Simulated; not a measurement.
# SiO2 (Ima2): the gap under strain at three levels, part 2 of 5

Aim: how the gap of SiO2 (Ima2) follows strain, by a semilocal functional, a hybrid and G0W0.

A semilocal functional, HSE06 and G0W0, plane waves, PAW. Known limits of the many-body steps: not at the basis limit.

So far. Step 3 (Unstrained: LDA): The gap is indirect, with the least direct gap 0.31 eV higher. Step 4 (Unstrained: G0W0): The gap on the mesh goes from 5.74 eV to 8.97 eV, a correction of +3.23 eV. Between the two edge states, bare exchange in place of the xc potential would open the gap by 10.09 eV, and correlation takes back 6.86 eV.

## (5) Unstrained: HSE06

The screened hybrid is the usual rung above semilocal functionals: a quarter of exact exchange, cut off beyond a few ångström.

This step: DFT, HSE06, plane waves, PAW; PAW set soft_1.

Input file input.yaml:

```yaml
crystal:
  lattice:
    - [-5.1085, 3.97895, 2.47825]
    - [5.1085, -3.97895, 2.47825]
    - [5.1085, 3.97895, -2.47825]
  atoms:
    - { symbol: Si, position: [0.8589546134, 0.6041588463, 0.4621608046] }
    - { symbol: Si, position: [0.1419980417, 0.3967938088, 0.5378391954] }
    - { symbol: Si, position: [0.8589546134, 0.8967938088, 0.7547957671] }
    - { symbol: Si, position: [0.1419980417, 0.1041588463, 0.2452042329] }
    - { symbol: O, position: [0.8877957238, 0.77364206, 0.2791490745] }
    - { symbol: O, position: [0.4944929855, 0.6086466493, 0.7208509255] }
    - { symbol: O, position: [0.8877957238, 0.1086466493, 0.6141536637] }
    - { symbol: O, position: [0.4944929855, 0.27364206, 0.3858463363] }
    - { symbol: O, position: [0.9730043236, 0.7919617673, 0.6810425562] }
    - { symbol: O, position: [0.1109192111, 0.2919617673, 0.3189574438] }
    - { symbol: O, position: [0.0802168683, 0.5802168683, 0.5] }
    - { symbol: O, position: [0.0802168683, 0.0802168683, 0.0] }
kpoints:
  mp_grid: { grid: [4, 4, 4] }
  band_path:
    path:
      - [0.0, 0.0, 0.0]
      - [0.5, -0.5, -0.5]
      - [0.59833332, -0.59833332, -0.40166668]
      - [0.40166668, -0.40166668, 0.40166668]
      - [-0.30883604, -0.30883604, 0.30883604]
      - [0.30883604, -0.69116396, -0.30883604]
      - [0.0, -0.5, 0.0]
      - [0.25, -0.75, 0.25]
      - [0.0, -0.5, 0.5]
    npoints: 1
hamiltonian:
  xc: hse06
  pseudopotentials: { kind: paw, paw: { folder: soft_1 } }
scf:
  occupations: { method: fixed }
  n_extra_bands: 8
output:
  eigenvalues: true
```

Run with:

```sh
dft run input.yaml --threads 2 --pin off --max-ram 73728MiB --backend cuda --events-out ev --progress --plain --runs-dir out --devices 1 --max-vram 13GiB
```

Numbers of over 12 decimals in the logs are rounded to 6 here.

What it wrote:

```text
[...]
GPUs: using 1 of 1 available (devices: 1).
[...]
davidson cushion auto → on  (no smearing: the cushion is to keep the highest requested band from converging to the state above it; pin scf.eigensolver.cushion to override)
[...]
GPU FFT provider: cuFFT
GPU libraries: cuBLAS 13.8.2, cuFFT 12.4.0, cuSOLVER 12.3.4
Crystal: 12 atoms, lattice volume = 201.496 Å³
Basis set: ecut = 420 eV, 3965 PW (Γ)
Bands: 40, of which v1, the nominal top of the filled ones, is band 32 counted from 1 (31 counted from 0)
Symmetry: 4 space group operations
[...]
k-points: 18 of 64 (time reversal used)
[...]
GPU buffer pool allocated for 110592 grid points (all kernels)
[...]
SCF iter   1: F=—  HF=-7103.139519 eV  |F-HF|=—  |Δ(HF+E_count)|=         —  Δρ=1.19e-1  dr2=2.53e1  ethr=1.00e-1  ⟨swp⟩=4.8  Hψ=2676  notcnv=0
[...]
hybrid SCF converged: 2 outer / 8 inner (+5 warm-up), last move |dexx| = 5.62e-7 eV, tail = 1.36e-7 eV
Stability not checked: this state was not tested for a lower state beside it, because the functional holds exact exchange (a hybrid, or Hartree-Fock), whose exchange loop this test does not read (fock_operator; see scf.lower_state_search)
Free energy (F): -7097.605334 eV
Frozen-core exchange: fock
[...]
Internal energy: -7097.605334 eV  (E = F + TS)
E sigma→0 (E₀):  -7097.605334 eV
Fermi energy:    -1.436853 eV
[...]
--- Band table (eV; the first three rows and the last of 18) ---
  k-point 0: bands = [... 28 lower, -2.2967, -2.0151, -1.8599, -1.7512, 6.1512, 9.6850, 9.7353, 10.0818, ... 4 higher]
  k-point 1: bands = [... 28 lower, -2.2674, -1.9955, -1.8416, -1.6600, 6.5315, 8.7520, 9.8550, 9.9598, ... 4 higher]
  k-point 2: bands = [... 28 lower, -2.0717, -2.0423, -1.7728, -1.6082, 7.3991, 7.6182, 9.8335, 10.0676, ... 4 higher]
  k-point 17: bands = [... 28 lower, -2.2862, -1.9470, -1.5410, -1.4964, 8.0062, 8.2663, 8.7937, 9.0855, ... 4 higher]
```

Wall time 53 s (1 × NVIDIA H100 80GB HBM3 (shared by 6 runs) with 2 threads of AMD EPYC 7R13 (Zen 3), shared host); peak memory 1.7 GiB.

Numbers from this step:

| Item | Value |
| --- | --- |
| gap | 7.588 eV |
| valence top at | k = (0.000, -0.500, 0.500) |
| conduction bottom at | Γ |
| least direct gap | 7.902 eV |
| exact-exchange fraction | 0.25 |

The gap stands +1.84 eV against LDA.

## (6) Hydrostatic +3.0 %: relaxing the ions

This step: DFT, LDA, plane waves, PAW; PAW set soft_1.

The cell differs from the one that the last finished run ended in (a 6.933 → 7.141 Å, b 6.933 → 7.141 Å, c 6.933 → 7.141 Å).

Input file input.yaml:

```yaml
crystal:
  lattice:
    - [-5.261755, 4.0983185, 2.5525975]
    - [5.261755, -4.0983185, 2.5525975]
    - [5.261755, 4.0983185, -2.5525975]
  atoms:
    - { symbol: Si, position: [0.8589546134, 0.6041588463, 0.4621608046] }
    - { symbol: Si, position: [0.1419980417, 0.3967938088, 0.5378391954] }
    - { symbol: Si, position: [0.8589546134, 0.8967938088, 0.7547957671] }
    - { symbol: Si, position: [0.1419980417, 0.1041588463, 0.2452042329] }
    - { symbol: O, position: [0.8877957238, 0.77364206, 0.2791490745] }
    - { symbol: O, position: [0.4944929855, 0.6086466493, 0.7208509255] }
    - { symbol: O, position: [0.8877957238, 0.1086466493, 0.6141536637] }
    - { symbol: O, position: [0.4944929855, 0.27364206, 0.3858463363] }
    - { symbol: O, position: [0.9730043236, 0.7919617673, 0.6810425562] }
    - { symbol: O, position: [0.1109192111, 0.2919617673, 0.3189574438] }
    - { symbol: O, position: [0.0802168683, 0.5802168683, 0.5] }
    - { symbol: O, position: [0.0802168683, 0.0802168683, 0.0] }
kpoints:
  mp_grid: { grid: [4, 4, 4] }
hamiltonian:
  xc: lda
  pseudopotentials: { kind: paw, paw: { folder: soft_1 }, xc_functional: pbe }
scf:
  occupations: { method: fermi_dirac, width: 0.02 }
relax:
  f_tol: 0.01
```

What it wrote:

```text
GPUs: using 1 of 1 available (devices: 1).
[...]
GPU FFT provider: cuFFT
GPU libraries: cuBLAS 13.8.2, cuFFT 12.4.0, cuSOLVER 12.3.4
Crystal: 12 atoms, lattice volume = 220.180 Å³
Basis set: ecut = 420 eV, 4281 PW (Γ)
Bands: 44, of which v1, the nominal top of the filled ones, is band 32 counted from 1 (31 counted from 0)
Symmetry: 4 space group operations
[...]
k-points: 18 of 64 (time reversal used)
[...]
- { symbol: O, position: [0.936749, 0.803665, 0.306021] }
    - { symbol: O, position: [0.497643, 0.630728, 0.693979] }
    - { symbol: O, position: [0.936749, 0.130728, 0.633084] }
    - { symbol: O, position: [0.497643, 0.303665, 0.366916] }
    - { symbol: O, position: [0.957484, 0.774826, 0.682658] }
    - { symbol: O, position: [0.092168, 0.274826, 0.317342] }
    - { symbol: O, position: [0.042624, 0.542624, 0.5] }
    - { symbol: O, position: [0.042624, 0.042624, 1.5112015915162537e-18] }
[key lines of the parts left out:]
SCF converged after 7 iterations
Free energy (F): -6890.499645 eV
Fermi energy:    1.843264 eV
```

Wall time 7.7 s (1 × NVIDIA H100 80GB HBM3 (shared by 6 runs) with 2 threads); peak memory 0.96 GiB.

The steps of the relaxation:

```
step  energy less that of the first step (eV)  largest force component (eV/Å)
   1                                   0.0000                          0.9449
   2                                  -0.1800                          0.6840
   3                                  -0.4521                          0.7393
   4                                  -0.5109                          0.0291
   5                                  -0.5109                          0.0289
   6                                  -0.5141                          0.0080
```

Forces are held to the 4 operations that the run works with; a distortion that breaks them can't arise in this run.

The atoms that moved most (Å):

```
atom      dx      dy      dz  length
  O7  -0.042   0.188   0.133   0.234
  O6  -0.042  -0.188   0.133   0.234
  O8   0.042  -0.188   0.133   0.234
  O5   0.042   0.188   0.133   0.234
 O12   0.000   0.000  -0.192   0.192
 O11   0.000   0.000  -0.192   0.192
 O10   0.000  -0.013  -0.087   0.088
  O9   0.000   0.013  -0.087   0.088
```

## (7) Hydrostatic +3.0 %: LDA

Input file input.yaml:

```yaml
crystal:
  lattice:
    - [-5.261755, 4.0983185, 2.5525975]
    - [5.261755, -4.0983185, 2.5525975]
    - [5.261755, 4.0983185, -2.5525975]
  atoms:
    - { symbol: Si, position: [0.8624384276, 0.607859527, 0.4667203449] }
    - { symbol: Si, position: [0.1411391821, 0.3957180828, 0.5332796551] }
    - { symbol: Si, position: [0.8624384276, 0.8957180828, 0.7545789007] }
    - { symbol: Si, position: [0.1411391821, 0.107859527, 0.2454210993] }
    - { symbol: O, position: [0.9367488543, 0.8036645125, 0.306021182] }
    - { symbol: O, position: [0.4976433305, 0.6307276723, 0.693978818] }
    - { symbol: O, position: [0.9367488543, 0.1307276723, 0.6330843418] }
    - { symbol: O, position: [0.4976433305, 0.3036645125, 0.3669156582] }
    - { symbol: O, position: [0.9574836675, 0.7748260148, 0.6826576527] }
    - { symbol: O, position: [0.0921683621, 0.2748260148, 0.3173423473] }
    - { symbol: O, position: [0.0426241907, 0.5426241907, 0.5] }
    - { symbol: O, position: [0.0426241907, 0.0426241907, 0.0] }
kpoints:
  mp_grid: { grid: [6, 6, 6] }
  band_path:
    path:
      - [0.0, 0.0, 0.0]
      - [0.5, -0.5, -0.5]
      - [0.59833332, -0.59833332, -0.40166668]
      - [0.40166668, -0.40166668, 0.40166668]
      - [-0.30883604, -0.30883604, 0.30883604]
      - [0.30883604, -0.69116396, -0.30883604]
      - [0.0, -0.5, 0.0]
      - [0.25, -0.75, 0.25]
      - [0.0, -0.5, 0.5]
    npoints: 1
hamiltonian:
  xc: lda
  pseudopotentials: { kind: paw, paw: { folder: soft_1 }, xc_functional: pbe }
scf:
  occupations: { method: fermi_dirac, width: 0.02 }
  n_extra_bands: 8
output:
  eigenvalues: true
  forces: true
  stress: true
```

What it wrote:

```text
[...]
GPUs: using 1 of 1 available (devices: 1).
[...]
GPU FFT provider: cuFFT
GPU libraries: cuBLAS 13.8.2, cuFFT 12.4.0, cuSOLVER 12.3.4
Crystal: 12 atoms, lattice volume = 220.180 Å³
Basis set: ecut = 420 eV, 4281 PW (Γ)
Bands: 40, of which v1, the nominal top of the filled ones, is band 32 counted from 1 (31 counted from 0)
Symmetry: 4 space group operations
[...]
k-point 0: bands = [... 28 lower, -1.7527, -1.3717, -1.3008, -1.0767, 4.6040, 7.5581, 7.8721, 8.2424, ... 4 higher]
  k-point 1: bands = [... 28 lower, -1.7323, -1.3596, -1.2599, -1.0596, 4.7627, 7.4194, 7.7313, 8.0463, ... 4 higher]
  k-point 2: bands = [... 28 lower, -1.5035, -1.3600, -1.1918, -1.0252, 5.1890, 6.6972, 7.9126, 7.9920, ... 4 higher]
  k-point 45: bands = [... 28 lower, -1.2634, -1.1962, -1.1021, -0.9316, 6.4519, 6.4549, 6.9213, 7.2965, ... 4 higher]
[key lines of the parts left out:]
SCF converged after 10 iterations
Free energy (F): -6890.499864 eV
Fermi energy:    1.852908 eV
P = ⅓ Tr σ = -2.3350 GPa (-23.350 kbar)
```

Elapsed: 13 s, on 1 × NVIDIA H100 80GB HBM3 (shared by 6 runs) with 2 threads; peak memory 0.98 GiB; 17 s of CPU time.

Numbers from this step:

* pressure: -2.335 GPa
* gap: 5.536 eV
* valence top at: X
* conduction bottom at: Γ
* least direct gap: 5.681 eV

The gap is indirect, with the least direct gap 0.15 eV higher.

## (8) Hydrostatic +3.0 %: G0W0

This step: G0W0 on LDA, plane waves, PAW; PAW set soft_1.

input.yaml, the sections that differ from step 7:

```yaml
kpoints:
  mp_grid: { grid: [4, 4, 4] }
scf:
  occupations: { method: fixed }
gw:
  n_empty_bands: 757
  ecut_chi: 140
  qp_bands: [v4, c4]
  qp_kpoints: band_edges
  screening: { model: contour_deformation }
# crystal, hamiltonian: as in step 7
# output: removed
```

What it wrote:

```text
GPUs: using 1 of 1 available (devices: 1).
[...]
GPU FFT provider: cuFFT
GPU libraries: cuBLAS 13.8.2, cuFFT 12.4.0, cuSOLVER 12.3.4
Crystal: 12 atoms, lattice volume = 220.180 Å³
Basis set: ecut = 420 eV, 4281 PW (Γ)
Bands: 44, of which v1, the nominal top of the filled ones, is band 32 counted from 1 (31 counted from 0)
Symmetry: 4 space group operations
[...]
k-points: 18 of 64 (time reversal used)
[...]
0    36      8.2424    -7.5273    -3.5040   -13.0408  0.8617    10.2792    10.2519  root
[...]
17    33      6.4520    -5.6350    -2.7759    -9.9156  0.8785     7.9694     7.9566  root
    17    34      6.4549    -6.4946    -3.0212   -11.1895  0.8728     8.1451     8.1285  root
    17    35      6.9213    -6.9538    -3.1799   -11.9673  0.8665     8.7761     8.7550  root
    17    36      7.2966    -5.1364    -2.7037    -9.3016  0.8814     8.7704     8.7582  root
[key lines of the parts left out:]
SCF converged after 10 iterations
Free energy (F): -6890.499645 eV
Fermi energy:    -0.931636 eV
```

It took 2.4 min on 1 × NVIDIA H100 80GB HBM3 (shared by 6 runs) with 2 threads; peak memory 4.2 GiB; 3.6 min of CPU time.

Numbers from this step:

| Property | Result |
| --- | --- |
| bands summed | 789 |
| RPA ε∞ on this mesh (eigenvalues) | 1.880, 1.942, 1.959 |
| plane waves in the screening matrix | 805 |
| G0W0 gap on the mesh | 8.793 eV |
| k of the valence top | -0.5, -0.5, -0.5 |
| k of the conduction bottom | 0, 0, 0 |
| starting gap on the mesh | 5.536 eV |
| least direct G0W0 gap on the computed points | 8.951 eV |

The gap on the mesh goes from 5.54 eV to 8.79 eV, a correction of +3.26 eV. Between the two edge states, bare exchange in place of the xc potential would open the gap by 10.01 eV, and correlation takes back 6.75 eV.

## (9) Hydrostatic +3.0 %: HSE06

This step: DFT, HSE06, plane waves, PAW; PAW set soft_1.

Changes to input.yaml since step 8:

```diff
@@ -20,12 +20,21 @@
   mp_grid: { grid: [4, 4, 4] }
+  band_path:
+    path:
+      - [0.0, 0.0, 0.0]
+      - [0.5, -0.5, -0.5]
+      - [0.59833332, -0.59833332, -0.40166668]
+      - [0.40166668, -0.40166668, 0.40166668]
+      - [-0.30883604, -0.30883604, 0.30883604]
+      - [0.30883604, -0.69116396, -0.30883604]
+      - [0.0, -0.5, 0.0]
+      - [0.25, -0.75, 0.25]
+      - [0.0, -0.5, 0.5]
+    npoints: 1
 hamiltonian:
-  xc: lda
-  pseudopotentials: { kind: paw, paw: { folder: soft_1 }, xc_functional: pbe }
+  xc: hse06
+  pseudopotentials: { kind: paw, paw: { folder: soft_1 } }
 scf:
   occupations: { method: fixed }
-gw:
-  n_empty_bands: 757
-  ecut_chi: 140
-  qp_bands: [v4, c4]
-  qp_kpoints: band_edges
-  screening: { model: contour_deformation }
+  n_extra_bands: 8
+output:
+  eigenvalues: true
```

What it wrote:

```text
[...]
GPUs: using 1 of 1 available (devices: 1).
[...]
GPU FFT provider: cuFFT
GPU libraries: cuBLAS 13.8.2, cuFFT 12.4.0, cuSOLVER 12.3.4
Crystal: 12 atoms, lattice volume = 220.180 Å³
Basis set: ecut = 420 eV, 4281 PW (Γ)
Bands: 40, of which v1, the nominal top of the filled ones, is band 32 counted from 1 (31 counted from 0)
Symmetry: 4 space group operations
[...]
k-points: 18 of 64 (time reversal used)
[...]
Fermi energy:    -1.931009 eV
[...]
--- Band table (eV; the first three rows and the last of 18) ---
  k-point 0: bands = [... 28 lower, -2.7896, -2.3745, -2.3082, -2.0772, 5.4053, 8.6030, 8.7631, 9.2808, ... 4 higher]
  k-point 1: bands = [... 28 lower, -2.6224, -2.3622, -2.2295, -2.0419, 5.7609, 7.8641, 8.9677, 9.0724, ... 4 higher]
  k-point 2: bands = [... 28 lower, -2.4062, -2.3651, -2.1708, -2.0119, 6.5742, 6.7895, 9.1357, 9.2509, ... 4 higher]
  k-point 17: bands = [... 28 lower, -2.2769, -2.2026, -2.0988, -1.9310, 7.1772, 7.3970, 7.8928, 8.1663, ... 4 higher]
[key lines of the parts left out:]
Free energy (F): -7097.586890 eV
```

It took 48 s on 1 × NVIDIA H100 80GB HBM3 (shared by 6 runs) with 2 threads; peak memory 1.8 GiB.

Numbers from this step:

```
gap                  : 7.336 eV
valence top at       : X
conduction bottom at : Γ
least direct gap     : 7.482 eV
```

The gap stands +1.80 eV against LDA.

## (10) Hydrostatic +0.5 %: relaxing the ions

This step: DFT, LDA, plane waves, PAW; PAW set soft_1.

The cell differs from the one that the last finished run ended in (a 7.141 → 6.968 Å, b 7.141 → 6.968 Å, c 7.141 → 6.968 Å).

Input file input.yaml:

```yaml
crystal:
  lattice:
    - [-5.1340425, 3.99884475, 2.49064125]
    - [5.1340425, -3.99884475, 2.49064125]
    - [5.1340425, 3.99884475, -2.49064125]
  atoms:
    - { symbol: Si, position: [0.8589546134, 0.6041588463, 0.4621608046] }
    - { symbol: Si, position: [0.1419980417, 0.3967938088, 0.5378391954] }
    - { symbol: Si, position: [0.8589546134, 0.8967938088, 0.7547957671] }
    - { symbol: Si, position: [0.1419980417, 0.1041588463, 0.2452042329] }
    - { symbol: O, position: [0.8877957238, 0.77364206, 0.2791490745] }
    - { symbol: O, position: [0.4944929855, 0.6086466493, 0.7208509255] }
    - { symbol: O, position: [0.8877957238, 0.1086466493, 0.6141536637] }
    - { symbol: O, position: [0.4944929855, 0.27364206, 0.3858463363] }
    - { symbol: O, position: [0.9730043236, 0.7919617673, 0.6810425562] }
    - { symbol: O, position: [0.1109192111, 0.2919617673, 0.3189574438] }
    - { symbol: O, position: [0.0802168683, 0.5802168683, 0.5] }
    - { symbol: O, position: [0.0802168683, 0.0802168683, 0.0] }
kpoints:
  mp_grid: { grid: [6, 6, 6] }
hamiltonian:
  xc: lda
  pseudopotentials: { kind: paw, paw: { folder: soft_1 }, xc_functional: pbe }
scf:
  occupations: { method: fermi_dirac, width: 0.02 }
relax:
  f_tol: 0.01
```

What it wrote:

```text
GPUs: using 1 of 1 available (devices: 1).
[...]
GPU FFT provider: cuFFT
GPU libraries: cuBLAS 13.8.2, cuFFT 12.4.0, cuSOLVER 12.3.4
Crystal: 12 atoms, lattice volume = 204.534 Å³
Basis set: ecut = 420 eV, 4001 PW (Γ)
Bands: 44, of which v1, the nominal top of the filled ones, is band 32 counted from 1 (31 counted from 0)
Symmetry: 4 space group operations
[...]
k-points: 46 of 216 (time reversal used)
[...]
- { symbol: O, position: [0.894302, 0.777442, 0.282432] }
    - { symbol: O, position: [0.495011, 0.611871, 0.717568] }
    - { symbol: O, position: [0.894302, 0.111871, 0.616860] }
    - { symbol: O, position: [0.495011, 0.277442, 0.383140] }
    - { symbol: O, position: [0.970123, 0.789514, 0.680609] }
    - { symbol: O, position: [0.108905, 0.289514, 0.319391] }
    - { symbol: O, position: [0.075106, 0.575106, 0.5] }
    - { symbol: O, position: [0.075106, 0.075106, -3.836317036156402e-18] }
[key lines of the parts left out:]
SCF converged after 3 iterations
Free energy (F): -6890.608613 eV
Fermi energy:    2.351888 eV
```

It took 17 s on 1 × NVIDIA H100 80GB HBM3 (shared by 6 runs) with 2 threads; peak memory 0.98 GiB; 25 s of CPU time.

Step by step:

```
step  energy less that of the first step (eV)  largest force component (eV/Å)
   1                                   0.0000                          0.1785
   2                                  -0.0052                          0.1331
   3                                  -0.0126                          0.2502
   4                                  -0.0156                          0.0094
   5                                  -0.0156                          0.0096
```

The run keeps the 4 symmetry operations that it works with, so distortions that break them were not tested.

The atoms that moved most (Å):

```
atom      dx      dy      dz  length
  O7  -0.003   0.024   0.017   0.030
  O8   0.003  -0.024   0.017   0.030
  O5   0.003   0.024   0.017   0.030
  O6  -0.003  -0.024   0.017   0.030
 O12   0.000   0.000  -0.025   0.025
 O11   0.000   0.000  -0.025   0.025
 O10   0.000   0.003  -0.012   0.013
  O9   0.000  -0.003  -0.012   0.013
```

[end of part 2 of 5]

[Paths, hosts, dates, memory and timing lines, banners, echoed tables and standing remarks are left out of the program output.]

[Logs are printed without paths, hosts, clocks, repeated set-up lines and the standing remarks that a program may print on its own settings, such as how far it seeks lower states.]

[Runs of the session that timed out or met a known fault of the program may be left out.]

[Cells called generated may have been cut or substituted from an entry of the Crystallography Open Database or the Materials Project.]

[Hosts, paths, dates, database ids (printed as entryN), source tags and the programs' standing remarks are cut or masked in the printed files.]
